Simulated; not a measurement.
# Magnetic state of SmS from several starts, part 2 of 2

Aim: find out whether SmS carries moments, and which collinear order costs least.

Plane-wave spin-polarised DFT; first run at PBE with U = 6 eV on Sm f; each input names its own settings.

So far. Step 2 (Run 1 (ferro +)): The run ends ferromagnetic, with moments up to 5.82 μB.

The database entry behind the starting cell differs from later determinations by our own check (inexact against later determinations), so it need not match the best structure at ambient conditions.

In doubt: a part-filled 4f shell, where there is one, can sit in one of many states (steps 3, 4), so energies may not be the lowest and differences between runs may mislead; derivatives with an open 4f shell can jump between states (in some of the runs), which bears on exchange couplings and what follows from them.

### 3. Run 2 (antiferro q=(0,0,1/2) +−)

Level of this step: PBE with U = 6 eV on Sm f; plane-wave spin-polarised DFT, collinear, default PAW files, self-consistent single point.

Wavevectors q are in fractions of the reciprocal vectors of the first cell as typed.

Now an order with opposed moments, at the same cutoff and smearing.

To compare like with like, the orbital state of the lowest run so far is carried over.

This order needs a doubled cell of 4 atoms.

File input.yaml:

```yaml
crystal:
  lattice:
    - [0.0, 2.94, 2.94]
    - [2.94, 0.0, 2.94]
    - [5.88, 5.88, 0.0]
  atoms:
    - { symbol: Sm, position: [0.5, 0.5, 0.25], spin: 5.0 }
    - { symbol: Sm, position: [0.5, 0.5, 0.75], spin: -5.0 }
    - { symbol: S, position: [0.0, 0.0, 0.0] }
    - { symbol: S, position: [0.0, 0.0, 0.5] }
magnetization:
  spin_polarized: true
kpoints:
  mp_grid: { grid: [8, 8, 4] }
hamiltonian:
  xc: pbe
  hubbard:
    occupation_matrices:
      a0_more:
        matrix:
          - [0.6642, 0.1987, 0.1987, 0.0, 0.0636, -0.255, 0.255]
          - [0.1987, 0.8702, -0.1206, -0.0009, -0.0389, 0.1596, -0.1561]
          - [0.1987, -0.1206, 0.8702, 0.0009, -0.0389, 0.1561, -0.1596]
          - [0.0, -0.0009, 0.0009, 0.9939, 0.0, 0.0005, 0.0005]
          - [0.0636, -0.0389, -0.0389, 0.0, 0.9797, 0.0503, -0.0503]
          - [-0.255, 0.1596, 0.1561, 0.0005, 0.0503, 0.7878, 0.2031]
          - [0.255, -0.1561, -0.1596, 0.0005, -0.0503, 0.2031, 0.7878]
      a0_less:
        matrix:
          - [0.0041, 0.0, 0.0, 0.0, 0.0, 0.0001, -0.0001]
          - [0.0, 0.0028, 0.0001, 0.0, 0.0, -0.001, 0.0]
          - [0.0, 0.0001, 0.0028, 0.0, 0.0, 0.0, 0.001]
          - [0.0, 0.0, 0.0, 0.002, 0.0, 0.0, 0.0]
          - [0.0, 0.0, 0.0, 0.0, 0.002, 0.0, 0.0]
          - [0.0001, -0.001, 0.0, 0.0, 0.0, 0.0033, 0.0]
          - [-0.0001, 0.0, 0.001, 0.0, 0.0, 0.0, 0.0033]
    sites:
      - { site: 0, l: f, u_eff: 6.0, starting_ns: [{ spin: up, occupation_matrix: a0_more }, { spin: down, occupation_matrix: a0_less }] }
      - { site: 1, l: f, u_eff: 6.0, starting_ns: [{ spin: up, occupation_matrix: a0_less }, { spin: down, occupation_matrix: a0_more }] }
scf:
  occupations: { method: fermi_dirac, width: 0.1 }
  lower_state_search: "off"
checkpoint:
  write: ground.run
  compress: false
  write_wavefunctions: false
  write_every: 100000
```

Run with:

```sh
dft run input.yaml --threads 2 --pin off --max-ram 5120MiB --backend cpu --events-out ev --progress --plain --runs-dir out
```

Numbers of over 12 decimals in the logs are rounded to 6 here.

The program printed:

```text
Warning: crystal.symmetry: narrowed to the stabiliser of the occupation matrices — unitary ops 12 → 4, anti-unitary 12 → 4; lowered by the specified shells (site 0, l: f), (site 1, l: f); largest admitted image defect 2.2e-15, smallest excluded 7.8e-5 — at a rounding scale rather than a splitting's, so precision (not physics) most likely lowered the group: (i) a fixed point transcribed at too few decimals — re-emit the block at full precision (to 7 decimals or more, rounded to nearest) from a symmetrised source (a converged report's `n_mat` / `n_mat_spinor`) (of a frozen-density pass: in the run whose state it reads); [rest of the remark cut]
[...]
band count auto-derived: 36, from the close of a first SCF at 33 (N_el = 44.0; filled up to band 22; 33 by the electrons, moments and atoms)
[...]
Crystal: 4 atoms, lattice volume = 101.649 Å³
Basis set: ecut = 420 eV, 1943 PW (Γ)
Bands: 33, of which v1, the nominal top of the filled ones, is band 22 counted from 1 (21 counted from 0)
Symmetry: 4 space group operations
k-points: 78 of 256
[...]
Starting moments: Σ|m| = 10 μB on 2 of 4 sites
[...]
SCF iter   1: F=—  HF=-18300.660326 eV  |F-HF|=—  |Δ(HF+E_count)|=         —  Δρ=2.40e-1 (↑2.40e-1 ↓2.40e-1)  dr2=1.34e1  dr2_m=5.09e1  M=0.000 μB ∫|m|=12.576 μB  β_m=1.00  ethr=3.10e-3  ⟨swp⟩=5.7  Hψ=11148  notcnv=0
[...]
spin=Collinear: Resta preconditioning applied to the charge; magnetization (m = ρ↑ − ρ↓) channel mixes plain (no charge-response kernel on spin).
SCF iter   2: F=—  HF=-18287.260146 eV  |F-HF|=—  |Δ(HF+E_count)|=    1.34e1  Δρ=4.26e-2 (↑4.26e-2 ↓4.26e-2)  dr2=3.51e0  dr2_m=1.05e0  M=0.000 μB ∫|m|=12.315 μB  β_m=1.00  ethr=3.10e-3  ⟨swp⟩=4.1  Hψ=7762  notcnv=0  defer=246
[...]
SCF iter   5: F=—  HF=-18298.865195 eV  |F-HF|=—  |Δ(HF+E_count)|=    2.31e0  Δρ=3.24e-3 (↑3.24e-3 ↓3.24e-3)  dr2=1.15e-2  dr2_m=5.11e-3  M=0.000 μB ∫|m|=12.138 μB  β_m=0.30  ethr=8.86e-5  ⟨swp⟩=2.1  Hψ=4670  notcnv=0  defer=239
[...]
spin-set hold released at iteration 5 (site moments contracting): the magnetisation degrees of freedom join the quasi-Newton model from the next iteration; the mixer history was flushed
SCF iter   6: F=—  HF=-18299.822252 eV  |F-HF|=—  |Δ(HF+E_count)|=   9.57e-1  Δρ=3.58e-3 (↑3.58e-3 ↓3.58e-3)  dr2=1.13e-2  dr2_m=8.51e-3  M=0.000 μB ∫|m|=12.129 μB  β_m=0.62  ethr=2.62e-5  ⟨swp⟩=2.2  Hψ=4681  notcnv=0  defer=239
[...]
SCF iter  12: F=-18300.708784 eV  HF=-18300.708784 eV  |F-HF|=5.82e-8  |Δ(HF+E_count)|=   4.24e-7  Δρ=4.24e-6 (↑4.24e-6 ↓4.24e-6)  dr2=4.64e-8  dr2_m=5.16e-9  M=0.000 μB ∫|m|=12.130 μB  ethr=2.27e-10  ⟨swp⟩=14.2  Hψ=15870  notcnv=0
SCF 1, on 33 bands, converged in 12 iterations: F = -18300.708784 eV; the run's SCF on all bands comes behind
[...]
The result of the SCF on 33 bands, without forces or a stress, told ahead of the SCF on all bands, whose result is the run's:
SCF converged after 12 iterations
Magnetization: 0.0000 μB (22.0000 up, 22.0000 down)
Absolute magnetization: 12.1302 μB (∫|ρ↑−ρ↓|, with the PAW one-centre terms)
[...]
Per-site moments (μB) at R_I (Å): [(5.823517, 1.21275), (-5.823517, 1.21275), (-2.701410601834273e-17, 1.21275), (3.335057040989337e-17, 1.21275)]
Free energy (F): -18300.708784 eV
[...]
Internal energy: -18300.705370 eV  (E = F + TS)
E sigma→0 (E₀):  -18300.707077 eV
Entropy (-TS):   -0.003414 eV (-0.854 meV/atom)
Fermi energy:    10.011038 eV
[...]
--- Specified on-site occupations, and those of the state reported ---
  electrons in the specified blocks: 11.9482 specified, 11.9563 found
  site 0 (l=f) ↑: largest change of an orbital's occupation 0.0027; electrons 5.9538 specified, 5.9610 found; spectral distance 0.0036
  site 1 (l=f) ↓: largest change of an orbital's occupation 0.0027; electrons 5.9538 specified, 5.9610 found; spectral distance 0.0036
[...]
--- Band table (eV; the first three rows and the last of 156) ---
  k-point 0 ↑: bands = [... 18 lower, 8.9337, 9.0082, 9.5947, 9.5947, 12.2648, 12.2703, 12.2703, 12.3602, ... 7 higher]
  k-point 1 ↑: bands = [... 18 lower, 8.9173, 8.9926, 9.4450, 9.4450, 12.2989, 12.5404, 12.5404, 13.0828, ... 7 higher]
  k-point 2 ↑: bands = [... 18 lower, 8.8969, 8.9844, 9.3259, 9.3260, 12.3945, 12.8047, 13.0029, 13.0029, ... 7 higher]
  k-point 77 ↓: bands = [... 18 lower, 9.0573, 9.0852, 9.1582, 9.2342, 11.6264, 12.2638, 14.8205, 15.0546, ... 7 higher]
Bands: 36, of which v1, the nominal top of the filled ones, is band 22 counted from 1 (21 counted from 0)
[...]
Starting moments: Σ|m| = 10 μB on 2 of 4 sites; this step starts from the density that it was given
iter 1 solved again at ethr=5.88e-8 eV; its pass at ethr=3.10e-3 eV (dr2=2.59e-5 eV) is discarded
[...]
SCF iter   2: F=-18300.708784 eV  HF=-18300.708784 eV  |F-HF|=5.62e-8  |Δ(HF+E_count)|=   3.15e-8  Δρ=3.55e-6 (↑3.55e-6 ↓3.55e-6)  dr2=2.55e-8  dr2_m=4.73e-9  M=0.000 μB ∫|m|=12.130 μB  ethr=1.06e-10  ⟨swp⟩=9.5  Hψ=11025  notcnv=0
SCF 2 converged in 2 iterations: F = -18300.708784 eV  dr2 = 2.55e-8
SCF converged after 14 iterations (12 of them on 33 bands)
Magnetization: 0.0000 μB (22.0000 up, 22.0000 down)
Absolute magnetization: 12.1302 μB (∫|ρ↑−ρ↓|, with the PAW one-centre terms)
[...]
Per-site moments (μB) at R_I (Å): [(5.823518, 1.21275), (-5.823518, 1.21275), (-2.0917789000738265e-17, 1.21275), (2.7254262111683206e-17, 1.21275)]
Free energy (F): -18300.708784 eV
[...]
Internal energy: -18300.705370 eV  (E = F + TS)
E sigma→0 (E₀):  -18300.707077 eV
Entropy (-TS):   -0.003414 eV (-0.853 meV/atom)
Fermi energy:    10.011047 eV
[...]
--- Specified on-site occupations, and those of the state reported ---
  electrons in the specified blocks: 11.9482 specified, 11.9563 found
[...]
--- Band table (eV; the first three rows and the last of 156) ---
  k-point 0 ↑: bands = [... 18 lower, 8.9337, 9.0082, 9.5947, 9.5947, 12.2648, 12.2703, 12.2703, 12.3603, ... 10 higher]
  k-point 1 ↑: bands = [... 18 lower, 8.9173, 8.9926, 9.4450, 9.4450, 12.2989, 12.5404, 12.5404, 13.0828, ... 10 higher]
  k-point 2 ↑: bands = [... 18 lower, 8.8970, 8.9844, 9.3259, 9.3260, 12.3945, 12.8048, 13.0029, 13.0029, ... 10 higher]
  k-point 77 ↓: bands = [... 18 lower, 9.0573, 9.0852, 9.1582, 9.2342, 11.6264, 12.2638, 14.8205, 15.0547, ... 10 higher]
Occupation matrices written to <dir>
```

Elapsed: 37 s, on 2 threads of Arm Neoverse N1, shared host; peak memory 0.74 GiB; 73 s of CPU time.

Site moment by atom:

```
atom  site moment (μB)
 Sm1              5.82
 Sm2             -5.82
  S3              0.00
  S4              0.00
```

The run ends antiferromagnetic, with moments up to 5.82 μB, 4.19 meV an atom above the first run in free energy.

### 4. Order 3, typed as antiferro q=(0,1/2,1/2) +−

A self-consistent run from these starting moments shows which magnetic state they lead to.

The shells start from the occupation matrices of the lowest run so far, in the hope that the orders share one orbital state.

The cell is doubled to 4 atoms to hold this order.

This run holds the same structure in another cell (b 4.158 → 8.316 Å, c 8.316 → 7.201 Å, α 60.0 → 30.0°, β 60.0 → 54.7°).

Edit input.yaml of step 3 so:

```diff
@@ -3,9 +3,9 @@
     - [0.0, 2.94, 2.94]
-    - [2.94, 0.0, 2.94]
-    - [5.88, 5.88, 0.0]
+    - [5.88, 0.0, 5.88]
+    - [5.88, 2.94, 2.94]
   atoms:
-    - { symbol: Sm, position: [0.5, 0.5, 0.25], spin: 5.0 }
-    - { symbol: Sm, position: [0.5, 0.5, 0.75], spin: -5.0 }
+    - { symbol: Sm, position: [0.5, 0.0, 0.5], spin: 5.0 }
+    - { symbol: Sm, position: [0.5, 0.5, 0.5], spin: -5.0 }
     - { symbol: S, position: [0.0, 0.0, 0.0] }
-    - { symbol: S, position: [0.0, 0.0, 0.5] }
+    - { symbol: S, position: [0.0, 0.5, 0.0] }
 magnetization:
@@ -13,3 +13,3 @@
 kpoints:
-  mp_grid: { grid: [8, 8, 4] }
+  mp_grid: { grid: [8, 4, 8] }
 hamiltonian:
```

The program printed:

```text
[...]
k-point 1 ↑: bands = [... 18 lower, 9.0546, 9.0741, 9.4617, 9.4985, 10.7632, 12.3417, 12.5737, 12.6407, ... 10 higher]
  k-point 2 ↑: bands = [... 18 lower, 8.9739, 9.0531, 9.2216, 9.2314, 11.8913, 12.6256, 13.3362, 13.4231, ... 10 higher]
  k-point 131 ↓: bands = [... 18 lower, 8.8609, 9.1097, 9.1827, 9.2481, 13.0228, 13.6156, 13.6715, 13.9527, ... 10 higher]
Occupation matrices written to <dir>
[key lines of the parts left out:]
SCF converged after 16 iterations (14 of them on 33 bands)
Magnetization: 0.0000 μB (22.0000 up, 22.0000 down)
Free energy (F): -18300.704065 eV
Fermi energy:    10.024774 eV
```

Elapsed: 72 s, on 2 threads; peak memory 0.97 GiB; 2.4 min of CPU time.

Site moment by atom:

```csv
atom,site moment (μB)
Sm1,5.82
Sm2,-5.82
S3,0.02
S4,-0.02
```

The run ends antiferromagnetic, with moments up to 5.82 μB, 5.37 meV an atom above the first run in free energy.

### 5. Energies of the orders

Lowest of the starts tried; no proof of the ground state. Ranking, by row:

| typed order | final state | order kept | energy over the lowest (meV an atom) | energy (meV a magnetic atom) | largest moment (μB) | net moment (μB a cell) | atoms |
| --- | --- | --- | --- | --- | --- | --- | --- |
| ferro + | ferromagnetic | yes | 0 | 0 | 5.824 | 6 | 2 |
| antiferro q=(0,0,1/2) +- | antiferromagnetic | yes | 4.194 | 8.387 | 5.824 | 0 | 4 |
| antiferro q=(0,1/2,1/2) +- | antiferromagnetic | yes | 5.373 | 10.75 | 5.816 | 0 | 4 |

### 6. Against a Heisenberg model

Couplings from a run on the lowest state (constrained moments), for some of the shells:

```csv
pair,distance (Å),mean J (meV),range within the shell (meV)
Sm–Sm,4.16,0.682,0.083
Sm–Sm,5.88,0.0568,0
Sm–Sm,7.20,0.00776,0
Sm–Sm,8.32,0.0179,0
Sm–Sm,9.30,0.00753,0
Sm–Sm,10.18,2.4e-4,0
```

With E = −Σ J e·e over ordered pairs, summed pair by pair out to 11.00 Å, the orders cost (meV a magnetic atom):

```
               typed order  self-consistent  from the couplings
                   ferro +              0.0                 0.0
  antiferro q=(0,0,1/2) +-              8.4                 8.8
antiferro q=(0,1/2,1/2) +-             10.7                11.4
```

### 7. Results

```yaml
lowest_state_found: ferromagnetic (typed ferro +)
largest_site_moment_in_that_state: 5.82 μB
net_moment_a_cell_in_that_state: 6 μB
next_state: antiferromagnetic, 8.39 meV a magnetic atom higher
```

**Reading.** Of the runs that finished, the ferromagnetic state from the start «ferro +» lies lowest, with moments up to 5.82 μB, 8.4 meV a magnetic atom below the next, an antiferromagnetic state. The moments on Sm change by no more than 1 % between the orders, so they keep their size. The couplings rank the orders as the self-consistent runs do; the largest miss is 0.703 meV, on an order at 10.7 meV.

Caveats: Only free energies at a smearing of 0.1 eV are compared; with states at the Fermi level the differences shift at zero width. Only the starts of this study were tried, which is no proof of the ground state: further patterns and wavevectors are not in the ranking. The cell is a database entry; whether it is the phase that this substance takes at low temperature was not checked, so the results belong to this structure alone. Compounds of Ce, Sm and Yb can be of mixed valence; a U then imposes a local moment that the real crystal need not have. Open f shells have many stationary orbital fillings and no spin–orbit coupling acts here, so the state need not be the lowest and spin-only moments miss the orbital part.

[Logs and program files are shortened in this print: banners, set-up blocks, solver, clock and traceback lines can be left out without a mark of their own.]

[Logs are printed without paths, hosts, clocks, repeated set-up lines and the standing remarks that a program may print on its own settings, such as how far it seeks lower states.]

[Hosts, paths, dates, database ids (printed as entryN), source tags and the programs' standing remarks are cut or masked in the printed files.]

[Where a cell is said to come from a database of computed structures, the database is the Materials Project.]
